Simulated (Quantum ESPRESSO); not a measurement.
# Angle-resolved view of monolayer T-TaS2, part 5 of 13

Aim: the bands that angle-resolved photoemission would see on monolayer T-TaS2, and the vacuum level. The plain 1×1 cell leaves out the charge-density wave that the real sheet forms.

Quantum ESPRESSO 7.5; DFT, PBE, plane waves, ultrasoft GBRV pseudopotentials, scalar-relativistic (the session's first sound run).

So far. Step 2 (The crystal that the slab is cut from: self-consistent …): The run ends at a pressure of 8.54 GPa, with forces up to 1.2 eV/Å. Step 4 (Projected DOS and spectra): At the Fermi level the DOS is 1.64 states/eV a cell, and on the broadened curves Ta 5d holds 71 % of the total there.

### 6. Self-consistent run

The self-consistent run comes first.

The input, scf.in:

```
&control
  calculation = 'scf'
  prefix = 'pes'
  outdir = './tmp'
  pseudo_dir = './pp'
  tprnfor = .true.
/
&system
  ibrav = 0
  nat = 3
  ntyp = 2
  ecutwfc = 40.0
  ecutrho = 200.0
  occupations = 'smearing'
  nbnd = 21
  smearing = 'fd'
  degauss = 0.00147
  nspin = 2
  starting_magnetization(2) = -0.046
/
&electrons
  conv_thr = 1.8e-08
  mixing_beta = 0.3
  electron_maxstep = 120
  mixing_mode = 'local-TF'
/
ATOMIC_SPECIES
S 32.0600 s_pbe_v1.4.uspp.F.UPF
Ta 180.9479 ta_pbe_v1.uspp.F.UPF
CELL_PARAMETERS angstrom
 3.350000240 0.000000000 0.000000000
 -1.675000120 2.901183960 0.000000000
 0.000000000 0.000000000 17.930001930
ATOMIC_POSITIONS crystal
S 0.333333330 0.666666670 0.585496010
Ta 0.000000000 0.000000000 0.500000000
S 0.666666670 0.333333330 0.414503990
K_POINTS automatic
12 12 1 0 0 0
```

Command:

```sh
> OMP_NUM_THREADS=1 mpirun -n 4 pw.x -nk 4 -in scf.in > scf.out
```

The log of the run:

```text
[banner, memory and clock lines left out]
Program PWSCF v.7.5 starts

          URL

     Message from routine setup:
     using ibrav=0 with symmetry is DISCOURAGED, use correct ibrav instead

     G-vector sticks info

     bravais-lattice index     =            0
     lattice parameter (alat)  =       6.3306  a.u.
     unit-cell volume          =    1175.9722 (a.u.)^3
     number of atoms/cell      =            3
     number of atomic types    =            2
     number of electrons       =        25.00
     number of Kohn-Sham states=           21
     kinetic-energy cutoff     =      40.0000  Ry
     charge density cutoff     =     200.0000  Ry
     scf convergence threshold =      1.8E-08
     mixing beta               =       0.3000
     number of iterations used =            8  local-TF  mixing
     Exchange-correlation= SLA  PW   PBE  PBE
                           (   1   4   3   4   0   0   0)

     celldm(1)=   6.330583  celldm(2)=   0.000000  celldm(3)=   0.000000
     celldm(4)=   0.000000  celldm(5)=   0.000000  celldm(6)=   0.000000

     crystal axes: (cart. coord. in units of alat)
               a(1) = (   1.000000   0.000000   0.000000 )
               a(2) = (  -0.500000   0.866025   0.000000 )
               a(3) = (   0.000000   0.000000   5.352239 )

     reciprocal axes: (cart. coord. in units 2 pi/alat)
               b(1) = (  1.000000  0.577351 -0.000000 )
               b(2) = (  0.000000  1.154701  0.000000 )
               b(3) = (  0.000000 -0.000000  0.186838 )

     PseudoPot. # 1 for S  read from file:
     ./pp/s_pbe_v1.4.uspp.F.UPF
     Pseudo is Ultrasoft + core correction, Zval =  6.0
     Generated by new atomic code, or converted to UPF format
     Using radial grid of  907 points,  6 beta functions with:
                l(1) =   0
                l(2) =   0
                l(3) =   1
                l(4) =   1
                l(5) =   2
                l(6) =   2
     Q(r) pseudized with  8 coefficients,  rinner =    1.300   1.300   1.300
                                                       1.300   1.300

     PseudoPot. # 2 for Ta read from file:
     ./pp/ta_pbe_v1.uspp.F.UPF
     Pseudo is Ultrasoft + core correction, Zval = 13.0
     Generated by new atomic code, or converted to UPF format
     Using radial grid of  921 points,  7 beta functions with:
                l(1) =   0
                l(2) =   0
                l(3) =   1
                l(4) =   1
                l(5) =   2
                l(6) =   2
                l(7) =   3
     Q(r) pseudized with  6 coefficients,  rinner =    1.300   1.300   1.300
                                                       1.300   1.300   1.300
                                                       1.300

     atomic species   valence    mass     pseudopotential
     S                 6.00    32.06000     S ( 1.00)
     Ta               13.00   180.94790     Ta( 1.00)

     Starting magnetic structure
     atomic species   magnetization
     S               0.000
     Ta             -0.046

     12 Sym. Ops., with inversion, found

   Cartesian axes

     site n.     atom                  positions (alat units)
         1        S      tau(   1) = (  -0.0000000   0.5773500   3.1337146  )
         2        Ta     tau(   2) = (   0.0000000   0.0000000   2.6761195  )
         3        S      tau(   3) = (   0.5000000   0.2886750   2.2185244  )

     number of k points=    19  Fermi-Dirac smearing, width (Ry)=  0.0015
                       cart. coord. in units 2pi/alat
        k(    1) = (   0.0000000   0.0000000   0.0000000), wk =   0.0069444
        k(    2) = (   0.0000000   0.0962251   0.0000000), wk =   0.0416667
        k(    3) = (   0.0000000   0.1924502   0.0000000), wk =   0.0416667
        k(    4) = (   0.0000000   0.2886753   0.0000000), wk =   0.0416667
        k(    5) = (   0.0000000   0.3849004   0.0000000), wk =   0.0416667
        k(    6) = (   0.0000000   0.4811254   0.0000000), wk =   0.0416667
        k(    7) = (   0.0000000  -0.5773505   0.0000000), wk =   0.0208333
        k(    8) = (   0.0833333   0.1443376   0.0000000), wk =   0.0416667
        k(    9) = (   0.0833333   0.2405627   0.0000000), wk =   0.0833333
        k(   10) = (   0.0833333   0.3367878   0.0000000), wk =   0.0833333
        k(   11) = (   0.0833333   0.4330129   0.0000000), wk =   0.0833333
        k(   12) = (   0.0833333   0.5292380   0.0000000), wk =   0.0833333
        k(   13) = (   0.1666667   0.2886753   0.0000000), wk =   0.0416667
        k(   14) = (   0.1666667   0.3849004   0.0000000), wk =   0.0833333
        k(   15) = (   0.1666667   0.4811254   0.0000000), wk =   0.0833333
        k(   16) = (   0.1666667   0.5773505   0.0000000), wk =   0.0416667
        k(   17) = (   0.2500000   0.4330129   0.0000000), wk =   0.0416667
        k(   18) = (   0.2500000   0.5292380   0.0000000), wk =   0.0833333
        k(   19) = (   0.3333333   0.5773505   0.0000000), wk =   0.0138889

     Dense  grid:    56259 G-vectors     FFT dimensions: (  30,  30, 160)

     Smooth grid:    40187 G-vectors     FFT dimensions: (  25,  25, 144)

     Generating pointlists ...
     new r_m :   0.3039 (alat units)  1.9238 (a.u.) for type    1
     new r_m :   0.3039 (alat units)  1.9238 (a.u.) for type    2

     Initial potential from superposition of free atoms

     starting charge      24.9988, renormalised to      25.0000

     negative rho (up, down):  4.320E-02 4.739E-02
     Starting wfcs are   21 randomized atomic wfcs

     per-process dynamical memory:    69.1 Mb

     Self-consistent Calculation

     iteration #  1     ecut=    40.00 Ry     beta= 0.30
     Davidson diagonalization with overlap
     ethr =  1.00E-02,  avg # of iterations =  8.0

     Threshold (ethr) on eigenvalues was too large:
     Diagonalizing with lowered threshold

     Davidson diagonalization with overlap
     ethr =  5.52E-04,  avg # of iterations =  2.4

     negative rho (up, down):  4.374E-02 4.676E-02

     total energy              =    -190.32223858 Ry
     estimated scf accuracy    <       0.14582272 Ry

     total magnetization       =    -0.20 Bohr mag/cell
     absolute magnetization    =     0.22 Bohr mag/cell

     iteration #  2     ecut=    40.00 Ry     beta= 0.30
     Davidson diagonalization with overlap
     ethr =  5.83E-04,  avg # of iterations =  1.0

     negative rho (up, down):  4.561E-02 4.598E-02

     total energy              =    -190.29335891 Ry
     estimated scf accuracy    <       0.07787322 Ry

     total magnetization       =    -0.16 Bohr mag/cell
[...]
Davidson diagonalization with overlap
     ethr =  1.80E-08,  avg # of iterations =  2.2

     negative rho (up, down):  4.732E-02 4.733E-02

     total energy              =    -190.30366852 Ry
     estimated scf accuracy    <       0.00000163 Ry

     total magnetization       =     0.01 Bohr mag/cell
     absolute magnetization    =     0.01 Bohr mag/cell

     iteration # 12     ecut=    40.00 Ry     beta= 0.30
     Davidson diagonalization with overlap
     ethr =  6.53E-09,  avg # of iterations =  4.1

     negative rho (up, down):  4.733E-02 4.733E-02

     total energy              =    -190.30366926 Ry
     estimated scf accuracy    <       0.00000009 Ry

     total magnetization       =     0.01 Bohr mag/cell
     absolute magnetization    =     0.01 Bohr mag/cell

     iteration # 13     ecut=    40.00 Ry     beta= 0.30
     Davidson diagonalization with overlap
     ethr =  3.51E-10,  avg # of iterations =  3.8

     negative rho (up, down):  4.733E-02 4.733E-02

     total energy              =    -190.30366941 Ry
     estimated scf accuracy    <       0.00000004 Ry

     total magnetization       =     0.01 Bohr mag/cell
     absolute magnetization    =     0.01 Bohr mag/cell

     iteration # 14     ecut=    40.00 Ry     beta= 0.30
     Davidson diagonalization with overlap
     ethr =  1.56E-10,  avg # of iterations =  3.0

     negative rho (up, down):  4.733E-02 4.733E-02

     Magnetic moment per site  (integrated on atomic sphere of radius R)
     atom   1 (R=0.304)  charge=  4.3364  magn= -0.0000
     atom   2 (R=0.304)  charge=  9.5616  magn=  0.0014
     atom   3 (R=0.304)  charge=  4.3364  magn= -0.0000

     End of self-consistent calculation

 ------ SPIN UP ------------

          k = 0.0000 0.0000 0.0000 (  5001 PWs)   bands (ev):

   -68.7825 -35.2105 -35.1850 -35.1850 -14.6683 -13.1808  -6.1687  -3.7363
    -3.7363  -2.5654  -0.6333  -0.6333   0.2385   0.2385   0.4865   4.1265
     4.1265   4.3589   4.7195   5.1899   5.6147

          k = 0.0000 0.0962 0.0000 (  5029 PWs)   bands (ev):

   -68.7817 -35.2071 -35.2049 -35.1895 -14.5640 -13.1676  -6.0436  -4.0780
    -3.6839  -2.2832  -1.4409  -1.0425   0.2648   0.6750   0.8096   3.7776
     4.0934   4.5403   4.8883   5.4074   6.1206

          k = 0.0000 0.1925 0.0000 (  5051 PWs)   bands (ev):

   -68.7793 -35.2584 -35.2021 -35.1968 -14.2683 -13.1298  -5.6967  -4.5961
    -3.5712  -2.7691  -1.9704  -1.5730  -0.0025   1.2824   1.2969   3.4224
     4.0893   4.9723   5.3324   5.9299   7.0072

          k = 0.0000 0.2887 0.0000 (  5053 PWs)   bands (ev):

   -68.7762 -35.3302 -35.2189 -35.1830 -13.8400 -13.0654  -5.3494  -4.8508
    -4.0252  -3.5201  -2.0455  -1.8824  -0.4198   1.7506   1.7624   3.6581
     4.2299   5.5918   5.9599   6.5696   6.9774

          k = 0.0000 0.3849 0.0000 (  5023 PWs)   bands (ev):

   -68.7730 -35.4010 -35.2356 -35.1687 -13.4224 -12.9270  -5.6984  -4.9265
    -4.3127  -3.6050  -2.4660  -1.9338  -0.7596   2.1523   2.2579   4.4146
     4.4539   5.9096   6.3489   6.4305   7.0628

          k = 0.0000 0.4811 0.0000 (  5041 PWs)   bands (ev):

   -68.7707 -35.4523 -35.2479 -35.1587 -13.2319 -12.6455  -6.3884  -4.9143
    -4.1026  -3.7272  -2.7678  -1.8813  -0.9462   2.4899   2.8414   4.6287
     4.9831   5.4795   5.6685   7.3504   7.7734

          k = 0.0000-0.5774 0.0000 (  5046 PWs)   bands (ev):

   -68.7698 -35.4710 -35.2524 -35.1550 -13.1948 -12.4886  -6.6847  -4.7479
    -4.2554  -3.7788  -2.7413  -1.8530  -1.0131   2.6415   3.2105   4.6912
     4.7860   4.9842   6.3203   7.1822   8.3525

          k = 0.0833 0.1443 0.0000 (  5059 PWs)   bands (ev):

   -68.7801 -35.2406 -35.2011 -35.1983 -14.3636 -13.1423  -5.8039  -4.4642
    -3.6258  -2.2601  -2.0694  -1.6109   0.3513   0.7917   1.3233   3.5779
     3.9355   4.8402   5.1947   5.7744   6.8231

          k = 0.0833 0.2406 0.0000 (  5048 PWs)   bands (ev):

[...]
3.9401   5.3491   5.7471   6.3333   7.4197

          k = 0.0833 0.3368 0.0000 (  5029 PWs)   bands (ev):

[...]
4.4460   6.0473   6.3947   6.7746   7.0487

          k = 0.0833 0.4330 0.0000 (  5010 PWs)   bands (ev):

[...]
5.1263   5.8448   6.2959   6.9934   7.5874

          k = 0.0833 0.5292 0.0000 (  5023 PWs)   bands (ev):

[...]
5.0083   5.5255   6.2552   7.7525   8.0402

          k = 0.1667 0.2887 0.0000 (  5037 PWs)   bands (ev):

[...]
4.3979   5.9325   6.3861   6.9055   7.2538

          k = 0.1667 0.3849 0.0000 (  5024 PWs)   bands (ev):

[...]
5.1102   6.5531   6.8003   7.1108   7.5097

          k = 0.1667 0.4811 0.0000 (  5006 PWs)   bands (ev):

[...]
5.3742   6.2984   6.6936   7.5987   8.0762

          k = 0.1667 0.5774 0.0000 (  4996 PWs)   bands (ev):

[...]
5.1110   6.3064   6.6243   8.2789   8.5662

          k = 0.2500 0.4330 0.0000 (  5004 PWs)   bands (ev):

[...]
------ SPIN DOWN ----------

[...]
k = 0.0000-0.5774 0.0000 (  5046 PWs)   bands (ev):

[...]
k = 0.0833 0.5292 0.0000 (  5023 PWs)   bands (ev):

[...]
5.0092   5.5265   6.2561   7.7532   8.0406

          k = 0.1667 0.2887 0.0000 (  5037 PWs)   bands (ev):

[...]
4.3987   5.9328   6.3865   6.9058   7.2550

          k = 0.1667 0.3849 0.0000 (  5024 PWs)   bands (ev):

[...]
5.1111   6.5536   6.8011   7.1115   7.5101

          k = 0.1667 0.4811 0.0000 (  5006 PWs)   bands (ev):

[...]
5.3751   6.2993   6.6947   7.5991   8.0767

          k = 0.1667 0.5774 0.0000 (  4996 PWs)   bands (ev):

   -68.7679 -35.4452 -35.2960 -35.1496 -13.0122 -12.5436  -6.2870  -4.9663
    -4.1023  -3.7796  -3.4121  -2.8184   0.1907   2.3579   2.6732   3.9761
     5.1119   6.3074   6.6254   8.2794   8.5667

          k = 0.2500 0.4330 0.0000 (  5004 PWs)   bands (ev):

   -68.7687 -35.4155 -35.3061 -35.1529 -12.8880 -12.8467  -5.6816  -5.1399
    -4.1003  -3.8187  -3.7596  -2.7402   0.9419   1.1763   2.9246   3.5825
     5.4921   6.6460   7.3055   7.3094   7.9726

          k = 0.2500 0.5292 0.0000 (  4993 PWs)   bands (ev):

   -68.7675 -35.4177 -35.3357 -35.1478 -12.8440 -12.6396  -5.8183  -5.1229
    -4.4971  -3.7581  -3.6004  -3.0486   0.9139   1.7571   2.4737   3.9113
     5.1558   6.5493   7.3939   8.0885   8.9660

          k = 0.3333 0.5774 0.0000 (  4986 PWs)   bands (ev):

   -68.7671 -35.3826 -35.3826 -35.1459 -12.6980 -12.6980  -5.3556  -5.1792
    -5.1792  -3.5271  -3.5271  -3.3606   1.5414   1.7520   1.7520   4.5211
     4.5211   6.4745   8.4912   8.4935   8.4935

     the Fermi energy is     0.1443 ev

!    total energy              =    -190.30366959 Ry
     estimated scf accuracy    <       0.00000001 Ry
     smearing contrib. (-TS)   =      -0.00019693 Ry
     internal energy E=F+TS    =    -190.30347266 Ry

     The total energy is F=E-TS. E is the sum of the following terms:
     one-electron contribution =    -785.04089735 Ry
     hartree contribution      =     392.54547935 Ry
     xc contribution           =     -59.16780943 Ry
     ewald contribution        =     261.35975477 Ry

     total magnetization       =     0.00 Bohr mag/cell
     absolute magnetization    =     0.00 Bohr mag/cell

     convergence has been achieved in  14 iterations

     negative rho (up, down):  4.733E-02 4.733E-02

     Forces acting on atoms (cartesian axes, Ry/au):

     atom    1 type  1   force =     0.00000000    0.00000000    0.00687300
     atom    2 type  2   force =     0.00000000   -0.00000000    0.00000000
     atom    3 type  1   force =     0.00000000    0.00000000   -0.00687300

     Total force =     0.009720     Total SCF correction =     0.000018

     XML data file, charge density, pseudopotentials, collected wavefunctions

                                        0.00s GPU  (     796 calls)
```

It took 58 s on 4 MPI ranks of Intel Xeon Platinum 8259CL at 2.50GHz (Skylake/Cascade Lake), shared host; 3.8 min of CPU time.

This step gave:

| Item | Value |
| --- | --- |
| free energy | -2589.2133 eV |
| Fermi energy | 0.1443 eV |
| site moments | 0, 0.0014, 0 μB |

### 7. Planar potential and vacuum level

pp.x writes the bare plus Hartree potential and average.x takes its planar mean, whose flat part in the vacuum is the vacuum level.

The input, pp.in:

```
&inputpp
  prefix = 'pes'
  outdir = './tmp'
  filplot = 'v.dat'
  plot_num = 11
/
```

The input, average.in:

```
1
v.dat
1.0
400
3
3.779
```

Command:

```sh
> OMP_NUM_THREADS=1 pp.x -in pp.in > pp.out
> OMP_NUM_THREADS=1 average.x < average.in > average.out
```

The log of the run:

```text
[banner, memory and clock lines left out]
Program POST-PROC v.7.5 starts

          URL

     ./tmp/pes.save/

     IMPORTANT: XC functional enforced from input :
     Exchange-correlation= PBE
                           (   1   4   3   4   0   0   0)
     Any further DFT definition will be discarded
     Please, verify this is what you really want

     G-vector sticks info

     negative rho (up, down):  4.733E-02 4.733E-02

     Calling punch_plot, plot_num =  11
     Writing data to file  v.dat
     Message from routine chdens:
     namelist plot not found or invalid, exiting

Note: The following floating-point exceptions are signalling: IEEE_DENORMAL
```

It took 4.7 s on 1 MPI rank.

Numbers from this step:

| Property | Result |
| --- | --- |
| work function, upper face | 5.008 eV |
| work function, lower face | 5.008 eV |

From the Fermi level. Table of planar mean, electrostatic potential by z:

z (Å), planar mean, electrostatic potential (eV) and a bar from the least value:
```
      0.0        5.0 ##############################
      0.5        5.0 ##############################
      1.0        5.0 ##############################
      1.5        5.0 ##############################
      2.0        5.0 ##############################
      2.5        5.0 ##############################
      3.0        5.0 ##############################
      3.5        5.0 ##############################
      4.0        5.0 ##############################
      4.5        5.0 ##############################
      5.0        5.0 ##############################
      5.5        4.9 ##############################
      6.0        4.5 #############################
      6.5        2.6 ##########################
      7.0       -5.6 ############
      7.5      -12.4 
      8.0       -7.3 #########
      8.5       -7.1 #########
      9.0       -7.4 #########
      9.5       -7.0 #########
     10.0       -8.0 ########
     10.5      -12.3 
     11.0       -3.9 ###############
     11.5        3.1 ###########################
     12.0        4.6 #############################
     12.5        4.9 ##############################
     13.0        5.0 ##############################
     13.5        5.0 ##############################
     14.0        5.0 ##############################
     14.5        5.0 ##############################
     15.0        5.0 ##############################
     15.5        5.0 ##############################
     16.0        5.0 ##############################
     16.5        5.0 ##############################
     17.0        5.0 ##############################
     17.5        5.0 ##############################
```

(Continued in part 6 of 13.)

[Logs are printed without paths, hosts, clocks, repeated set-up lines and the standing remarks that a program may print on its own settings, such as how far it seeks lower states.]

[Hosts, paths, dates, database ids (printed as entryN), source tags and the programs' standing remarks are cut or masked in the printed files.]

[Maps of the electrostatic potential energy from the unnamed code leave out the sawtooth potential of an applied field or a dipole correction, so their vacuum need not be flat; work functions include it.]
